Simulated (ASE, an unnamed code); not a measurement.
# Molecular dynamics of I4_1/a (COD entry) ReH4NO4, size series (40 atoms), part 3 of 3

Aim: follow I4_1/a (COD entry) ReH4NO4, size series (40 atoms) for a short time with forces from DFT, then look at structure and electrons in the last frame.

unnamed code; Kohn-Sham DFT, PBE, PAW (set soft_2), plane waves.

The cell: 4 Re, 16 H, 4 N and 16 O. No spin–orbit coupling is included.

So far. Step 3 (Dynamics started at 300 K): Over the second half of 138 fs the temperature averages 591 K with swings of 71 K r.m.s. The conserved energy stays within 1.3 meV/atom, peak to peak. From first frame to last H has the largest mean square displacement, 0.12 Å² at the end; the farthest move is 0.70 Å. The mean temperature of 591 K lies well off the 300 K of the input: without a thermostat, the energy that the start releases heats the cell.

## (5) Single point at the last frame

The last frame is solved again with fuller output, to read the electronic structure of a thermally displaced geometry.

input.yaml

```yaml
crystal:
  lattice:
    - [6.0009, 0.0, 0.0]
    - [0.0, 6.0009, 0.0]
    - [0.0, 0.0, 12.3989]
  atoms:
    - { symbol: Re, position: [0.5043, 0.99776, 0.24991] }
    - { symbol: Re, position: [0.98106, 0.48381, 0.75099] }
    - { symbol: Re, position: [0.99836, 0.03579, 0.50064] }
    - { symbol: Re, position: [0.51828, 0.48466, 0.99595] }
    [... 30 atom lines left out ...]
    - { symbol: O, position: [0.40579, 0.70616, 0.9125] }
    - { symbol: O, position: [0.07275, 0.82239, 0.41749] }
    - { symbol: O, position: [0.78325, 0.92648, 0.57553] }
    - { symbol: O, position: [0.74707, 0.59309, 0.07405] }
    - { symbol: O, position: [0.59446, 0.7674, 0.32703] }
    - { symbol: O, position: [0.87662, 0.69878, 0.82688] }
kpoints:
  mp_grid: { grid: [2, 2, 1] }
hamiltonian:
  xc: pbe
scf:
  occupations: { method: fermi_dirac, width: 0.025 }
output:
  forces: true
  stress: true
  populations: true
  dos:
    method: { smearing: { sigma: 0.15 } }
    de: 0.1
    projected: { site_lists: { H: [H], "N": ["N"], O: [O], Re: [Re] } }
  eigenvalues: true
  write_density: true
  write_potential: true
  volumetric_format: npy
  elf: true
```

Run with:

```sh
$ dft run input.yaml --threads 4 --pin off --max-ram 8192MiB --backend cpu --events-out ev --progress --plain --runs-dir out
```

Numbers of over 12 decimals in the logs are rounded to 6 here.

What it wrote:

```text
[...]
Crystal: 40 atoms, lattice volume = 446.494 Å³
Basis set: ecut = 420 eV, 8661 PW (Γ), exchange–correlation on 90×90×180 points (8 copies of the dense FFT grid, shifted against one another)
Bands: 136, of which v1, the nominal top of the filled ones, is band 96 counted from 1 (95 counted from 0)
Symmetry: 1 space group operations
[...]
k-points: 4
[...]
SCF iter   1: F=—  HF=-54344.046482 eV  |F-HF|=—  |Δ(HF+E_count)|=         —  Δρ=3.87e-3  dr2=9.53e-2  ethr=1.77e-3  ⟨swp⟩=6.5  Hψ=2085  notcnv=0  defer=83
[...]
SCF iter  11: F=-54344.021718 eV  HF=-54344.021718 eV  |F-HF|=1.12e-8  |Δ(HF+E_count)|=   3.55e-8  Δρ=3.72e-6  dr2=6.89e-8  ethr=5.21e-11  ⟨swp⟩=14.2  Hψ=4344  notcnv=0
SCF 1 converged in 11 iterations: F = -54344.021718 eV  dr2 = 6.89e-8
[...]
SCF converged after 11 iterations
Free energy (F): -54344.021718 eV
[...]
Internal energy: -54344.021718 eV  (E = F + TS)
E sigma→0 (E₀):  -54344.021718 eV
Fermi energy:    3.506273 eV
[...]
--- Forces (eV/Å), atoms counted from 1 ---
  atom   1  Re     1.15159596    -4.16276082    -2.84860563
  atom   2  Re     0.44677405    -1.68731410    -0.15309541
  atom   3  Re    -4.77216455    -1.12271467    -2.97976320
  atom   4  Re     0.44131039     3.33067076     0.67816575
  atom   5  H      0.75491965     2.40259974    -1.30640863
  atom   6  H      0.10752717    -2.80961599    -0.12643446
  atom   7  H     -1.02382544     0.41281363    -0.57634918
  atom   8  H     -0.12564548     0.09312812     0.11402195
  atom   9  H     -0.37222738     1.02950164     0.44936579
  atom  10  H      0.72711502     1.23925841     0.70663404
  atom  11  H     -1.10958658     0.21620270    -1.54529773
  atom  12  H     -2.06563798     1.10204861     0.78240938
  atom  13  H      0.31119099     0.75982721     1.29221798
  atom  14  H      0.39146674     2.21498952     1.57405172
[...]
atom  39  O     -0.26332171     1.16241203    -0.62620781
  atom  40  O      0.15775897     0.44336224     0.72354691
  max |Σ_I F_I| component: 1.22e-4 eV/Å
--- Stress (GPa, compression-positive) ---
        0.195771       0.575415      -0.417156
        0.575415       1.959642       2.520697
       -0.417156       2.520697       2.665608
  P = ⅓ Tr σ = 1.6070 GPa (16.070 kbar)
--- Band table (eV) ---
[...]
--- Löwdin populations: 40 sites ---
  site symbol       q [e]
     0     Re     13.0587
     1     Re     13.0612
     2     Re     13.0454
[...]
39      O      6.5580
  spilling = 0.008422 (of n_electrons = 192.000000)
```

It took 8.4 s on 4 threads of Arm Neoverse V1, shared host; peak memory 1.3 GiB; 32 s of CPU time.

The run gave:

```yaml
free_energy: -54344.0217 eV
free_energy_per_atom: -1358.6005 eV/atom
scf_cycles: 11
pressure: 1.607 GPa
r_m_s_force_component: 1.576 eV/Å
longest_force: 6.003 eV/Å
fermi_energy: 3.506 eV
spacing_of_highest_filled_and_lowest_empty_level: 3.629 eV
spilling_of_the_projection: 0.008422
```

Length of the force by element:

```tsv
element	coordination	atoms	mean length of the force (eV/Å)	spread	least	most
H	all	16	1.92	0.797	0.194	2.85
N	all	4	4.05	1.57	2.12	6.00
O	all	16	1.73	1.40	0.189	5.65
Re	all	4	4.02	1.56	1.75	5.74
```

Löwdin charges by element (they lack the spilled electrons, 0.040 e an atom on average):

```tsv
element	coordination	atoms	mean charge (e)	spread	least	most
H	all	16	0.341	0.0121	0.323	0.360
N	all	4	-0.509	0.0057	-0.517	-0.501
O	all	16	-0.598	0.0254	-0.642	-0.558
Re	all	4	1.94	0.008	1.93	1.95
```

States in the cell by windows of 1 eV, zero at the Fermi level; the larger projections on atomic orbitals stand beside the total:

```tsv
from (eV)	to (eV)	total	O p	Re d	N p	H s
-14	-10	0.0	0.0	0.0	0.0	0.0
-10	-9	0.1	0.0	0.0	0.0	0.0
-9	-8	8.7	0.7	0.2	5.0	2.5
-8	-7	14.3	2.6	0.9	6.8	3.8
-7	-6	9.8	4.8	3.3	0.8	0.4
-6	-5	29.7	14.7	10.6	2.2	0.4
-5	-4	8.3	5.9	0.5	0.8	0.1
-4	-3	14.4	13.0	0.1	0.5	0.1
-3	-2	31.4	29.9	0.1	0.7	0.1
-2	-1	3.3	3.2	0.0	0.0	0.0
-1	1	0.0	0.0	0.0	0.0	0.0
1	2	4.0	1.8	1.9	0.0	0.1
2	3	11.6	5.3	5.6	0.1	0.1
3	4	8.3	3.0	3.8	0.1	0.2
4	5	14.4	5.1	6.7	0.2	0.3
```

Between -26 and -14 eV lie 40 more states.

The stored curve holds about 160 of the 192 electrons; the rest, give or take the few that broadening carries across the Fermi level, lie in deeper levels below its range.

The levels nearest the highest filled one (over half full), pooled over k-points and spins:

```tsv
level less the highest filled one (eV)	occupation
-0.165	2
-0.110	2
-0.0786	2
-0.0244	2
-0.0147	2
0	2
3.63	0
3.76	0
3.77	0
3.80	0
3.80	0
3.81	0
```

Electrostatic potential energy in the ac plane at fractional y = 0.507, with atoms of Re and H and N within 0.2 Å of it. With pseudopotentials it is smooth inside the atoms' cores, unlike the true potential.

Ten even steps from '_' (-60 eV) to '@' (9 eV), each cell a mean:
```
@@@@@@@@@@%%**..____..++%%@@@@@@@@
@@@@@@@@@@@@%%**====**%%@@@@@@@@@@
@@@@@@@@@@@@@@@@%%%%@@@@@@@@@@@@@@
%%%%@@@@@@@@@@@@@@@@@@@@@@@@@@%%%%
::++##@@@@@@@@@@@@@@@@@@@@@@##==::
__..++%%@@@@@@@@@@@@@@@@@@%%++____
__::**%%@@@@@@@@@@@@@@@@@@%%**..__
++**++++##@@@@@@@@@@@@@@@@%%%%##++
@@%%##**%%@@@@@@@@@@@@@@@@@@@@@@@@
@@@@@@@@%%##%%@@@@@@@@@@@@@@@@@@@@
@@@@@@@@##--++######++##@@@@@@@@@@
@@@@@@@@@@%%==__..==++##@@@@@@@@@@
@@@@@@@@@@%%++::::**@@@@@@@@@@@@@@
@@@@@@@@@@@@%%%%%%@@@@@@@@@@@@@@@@
@@@@@@@@@@@@@@@@@@@@@@@@@@@@@@@@@@
@@@@@@@@@@@@@@@@@@@@@@@@@@@@@@@@@@
##%%@@@@@@@@@@@@@@@@@@@@@@@@@@@@%%
__--##@@@@@@@@@@@@@@@@@@@@@@@@##::
..--****%%@@@@@@@@@@@@@@@@@@%%##--
%%%%%%##@@@@@@@@@@@@@@@@@@@@**==##
@@@@@@@@@@@@@@@@@@@@@@@@@@@@%%%%@@
@@@@@@@@@@%%%%%%%%%%%%%%****%%@@@@
@@@@@@@@@@%%##++----++##++**%%@@@@
@@@@@@@@@@%%**..______++%%@@@@@@@@
```
Columns run along a (6.0 Å; values clipped at the 3rd and 97th percentile), rows up along c (12.4 Å). Atoms in or near the plane, at fractional coordinates: Re at (0.98, 0.75), Re at (0.52, 0.00), H at (0.60, 0.53), H at (0.31, 0.56), H at (0.88, 0.18), N at (0.01, 0.25), N at (0.45, 0.50).

Valence density in the ac plane at fractional y = 0.507, with atoms of Re and H and N within 0.2 Å of it. It is the smooth field of the valence electrons, not physical close to the nuclei.

Values in e/Å³, 13 rows by 16 columns, each cell a mean:
```
0.0 0.0 0.0 0.0 0.1 0.3 1.0 3.0 4.1 3.3 1.1 0.3 0.1 0.0 0.0 0.0
0.1 0.1 0.1 0.0 0.1 0.1 0.1 0.2 0.2 0.1 0.1 0.1 0.1 0.1 0.1 0.2
3.4 1.6 0.4 0.1 0.1 0.0 0.0 0.0 0.0 0.0 0.0 0.1 0.2 0.5 1.8 3.5
5.0 2.8 1.2 0.7 0.3 0.1 0.0 0.0 0.0 0.0 0.2 0.4 0.6 0.9 2.9 5.2
0.4 0.8 1.7 1.7 0.8 0.2 0.1 0.0 0.0 0.1 0.2 0.4 0.5 0.4 0.3 0.3
0.0 0.1 0.1 0.2 0.5 1.0 1.0 0.8 0.7 0.6 0.3 0.1 0.0 0.0 0.0 0.0
0.0 0.0 0.0 0.1 0.3 1.0 2.6 3.3 2.4 1.1 0.4 0.1 0.0 0.0 0.0 0.0
0.0 0.0 0.0 0.0 0.0 0.2 0.4 0.5 0.3 0.1 0.0 0.0 0.0 0.0 0.0 0.0
0.3 0.2 0.1 0.0 0.0 0.0 0.0 0.0 0.0 0.0 0.0 0.0 0.0 0.0 0.1 0.2
3.0 2.1 0.8 0.3 0.1 0.0 0.0 0.0 0.0 0.0 0.0 0.0 0.0 0.2 0.8 2.4
1.2 1.0 0.7 0.4 0.2 0.1 0.1 0.0 0.0 0.0 0.0 0.1 0.1 0.4 1.0 1.2
0.0 0.0 0.1 0.2 0.6 0.9 0.6 0.4 0.3 0.3 0.6 1.2 1.4 0.7 0.2 0.1
0.0 0.0 0.0 0.1 0.3 0.6 1.4 3.6 4.8 3.8 1.8 1.3 1.2 0.6 0.2 0.0
```
Columns run along a (6.0 Å), rows up along c (12.4 Å). Atoms in or near the plane, at fractional coordinates: Re at (0.98, 0.75), Re at (0.52, 0.00), H at (0.60, 0.53), H at (0.31, 0.56), H at (0.88, 0.18), N at (0.01, 0.25), N at (0.45, 0.50).

Mean Löwdin charges: H +0.34, N -0.51, O -0.60, Re +1.94 e (they miss 0.84 % of the electrons, so they add up to more than the cell's charge).

Local excerpt of 13 atoms (numbers count through the whole input) about N21, which bears the longest force; x, y, z are measured from there.

```tsv
atom	x	y	z	distance (Å)	bonds	Löwdin charge (e)	Fx	Fy	Fz (eV/Å)
N21	0.00	0.00	0.00	0.00	4	-0.51	-0.85	-5.53	-2.18
H14	0.08	0.80	0.54	0.97	1	0.35	0.39	2.21	1.57
H12	0.94	-0.33	-0.47	1.11	1	0.33	-2.07	1.10	0.78
H19	-0.80	0.12	-0.79	1.13	1	0.33	1.78	-0.12	1.34
H5	-0.33	-0.88	0.67	1.15	1	0.32	0.75	2.40	-1.31
O38	-1.58	0.44	-2.12	2.68	1	-0.59	-1.98	-0.77	-1.68
O27	-0.68	-1.59	2.19	2.79	1	-0.64	-0.03	0.56	-0.08
O29	1.86	-0.77	-1.95	2.80	1	-0.56	0.52	-0.02	-0.89
O36	0.37	1.82	2.13	2.83	1	-0.59	1.38	-1.20	-1.03
O34	1.74	2.26	-1.07	3.04	1	-0.63	0.71	0.58	0.76
O39	-2.50	1.49	1.01	3.08	1	-0.61	-0.26	1.16	-0.63
O25	-1.70	-2.48	-0.87	3.13	1	-0.62	-0.36	-0.04	0.40
O32	2.31	-1.97	1.07	3.21	1	-0.57	-1.47	2.53	2.13
```

The column of bonds counts only the pairs H-N within 1.27 Å, O-Re within 2.54 Å; other neighbours, such as metal atoms beside each other in a compound, aren't counted, and periodic images can show an atom twice.

## (6) Other settings

Changed here: hamiltonian.hubbard.double_counting = "fll" and hamiltonian.hubbard.sites = [{"species": "Re", "l": "d", "u_eff": 2.0}].

This step: Kohn-Sham DFT, PBE+U, PAW (set soft_2), plane waves (unnamed code).

input.yaml, the sections that differ from step 5:

```yaml
hamiltonian:
  xc: pbe
  hubbard: { sites: [{ species: Re, l: d, u_eff: 2.0 }], double_counting: fll }
output:
  forces: true
  stress: true
  populations: intrinsic
  dos:
    method: { smearing: { sigma: 0.15 } }
    de: 0.1
    projected: { site_lists: { H: [H], "N": ["N"], O: [O], Re: [Re] } }
  eigenvalues: true
# crystal, kpoints, scf: as in step 5
```

What it wrote:

```text
Re: projections on atomic orbitals take those of the free atom [Kr 4d10 4f14] 5s2 5p6 5d5 6s2, of charge +0.00 (hamiltonian.pseudopotentials.projection_atoms); the dataset's partial waves leave at most 7.1e-5 of an orbital's norm unspanned inside its sphere
H: projections on atomic orbitals take those of the free atom 1s1, of charge +0.00 (hamiltonian.pseudopotentials.projection_atoms); the dataset's partial waves leave at most 1.2e-11 of an orbital's norm unspanned inside its sphere
N: projections on atomic orbitals take those of the free atom [He] 2s2 2p3, of charge +0.00 (hamiltonian.pseudopotentials.projection_atoms); the dataset's partial waves leave at most 9.3e-9 of an orbital's norm unspanned inside its sphere
O: projections on atomic orbitals take those of the free atom [He] 2s2 2p4, of charge +0.00 (hamiltonian.pseudopotentials.projection_atoms); the dataset's partial waves leave at most 1.9e-8 of an orbital's norm unspanned inside its sphere
[...]
Crystal: 40 atoms, lattice volume = 446.494 Å³
Basis set: ecut = 420 eV, 8661 PW (Γ), exchange–correlation on 90×90×180 points (8 copies of the dense FFT grid, shifted against one another)
Bands: 136, of which v1, the nominal top of the filled ones, is band 96 counted from 1 (95 counted from 0)
Symmetry: 1 space group operations
[...]
k-points: 4
[...]
SCF iter   1: F=—  HF=-54344.804923 eV  |F-HF|=—  |Δ(HF+E_count)|=         —  Δρ=9.07e-2  dr2=3.56e1  ethr=3.10e-3  ⟨swp⟩=6.0  Hψ=1980  notcnv=0  defer=64
[...]
SCF iter  13: F=—  HF=-54334.079534 eV  |F-HF|=—  |Δ(HF+E_count)|=   5.85e-7  Δρ=6.75e-6  dr2=1.66e-7  ethr=3.93e-10  ⟨swp⟩=2.0  Hψ=656  notcnv=0  defer=128
SCF iter  14: F=-54334.079534 eV  HF=-54334.079534 eV  |F-HF|=5.21e-8  |Δ(HF+E_count)|=   1.04e-7  Δρ=4.60e-6  dr2=9.17e-8  ethr=5.21e-11  ⟨swp⟩=13.2  Hψ=2946  notcnv=0
SCF 1 converged in 14 iterations: F = -54334.079534 eV  dr2 = 9.17e-8
[...]
SCF converged after 14 iterations
Free energy (F): -54334.079534 eV
[...]
Internal energy: -54334.079534 eV  (E = F + TS)
E sigma→0 (E₀):  -54334.079534 eV
Fermi energy:    3.508214 eV
[...]
Σ components = -54334.079534   (vs F -54334.079534, Δ=0.00e0)
--- Forces (eV/Å), atoms counted from 1 ---
  atom   1  Re     1.15275704    -4.16787115    -2.85164672
  atom   2  Re     0.44780380    -1.68937340    -0.15374802
  atom   3  Re    -4.77540238    -1.12427349    -2.98348193
  atom   4  Re     0.44194176     3.33651381     0.67931586
[...]
atom  40  O      0.15640278     0.44567463     0.72736538
  max |Σ_I F_I| component: 8.98e-5 eV/Å
--- Stress (GPa, compression-positive) ---
        0.208902       0.574575      -0.419009
        0.574575       1.972630       2.523745
       -0.419009       2.523746       2.682757
  P = ⅓ Tr σ = 1.6214 GPa (16.214 kbar)
--- Band table (eV) ---
[...]
Occupation matrices written to <dir>
--- intrinsic populations: 40 sites ---
  site symbol       q [e]
     0     Re     13.0937
     1     Re     13.0940
     2     Re     13.0839
[...]
39      O      6.6159
  spilling = 0.000000 (of n_electrons = 192.000000)
```

Elapsed: 9.6 s, on 4 threads; peak memory 1.4 GiB.

Geometry and reference: those of the single point at the last frame.

Forces differ from those of the single point at the last frame by 1.7 meV/Å r.m.s., 0.11 % of their size; the gap by -0.0077 eV.

## (7) Summary of results

```
mean temperature, second half                                : 591 K
temperature swing, second half                               : 71.36 K
slope of the conserved energy against time, by least squares : -0.0052 meV/atom/ps
free energy per atom                                         : -1358.6005 eV/atom
density                                                      : 3.99 g/cm³
pressure                                                     : 1.607 GPa
r.m.s. force component                                       : 1.576 eV/Å
gap (highest filled to lowest empty level)             : 3.629 eV
wall time of the 4 DFT runs                                  : 5.7 min
```

**Reading.** Over the second half of 138 fs the temperature averages 591 K with swings of 71 K r.m.s. The conserved energy stays within 1.3 meV/atom, peak to peak. The mean temperature of 591 K lies well off the 300 K of the input: without a thermostat, the energy that the start releases heats the cell. The run spans 0.14 ps, too short for its means to be equilibrium values. Filled and empty levels are parted by 3.63 eV on the run's k-points; the mesh holds the band edges only if they fold onto it, so the gap at this level can be narrower or closed.

What to keep in mind: The dynamics ran on a 1×1×1 mesh and the single point on 2×2×1, so their forces and energies differ by that too. Forces of over 1 eV/Å at the start, largest on N, show that the listed positions lie far from a minimum at this level. The published positions, changed by the recipe (random displacements or longer bonds to H), lie far from the minimum at this level of theory. The pressure of 1.6 GPa is that of one thermal frame at a volume set beforehand, without the kinetic term and with the strain of bonds inside molecules.

[Logs are printed without paths, hosts, clocks, repeated set-up lines and the standing remarks that a program may print on its own settings, such as how far it seeks lower states.]

[Hosts, paths, dates, database ids (printed as entryN), source tags and the programs' standing remarks are cut or masked in the printed files.]
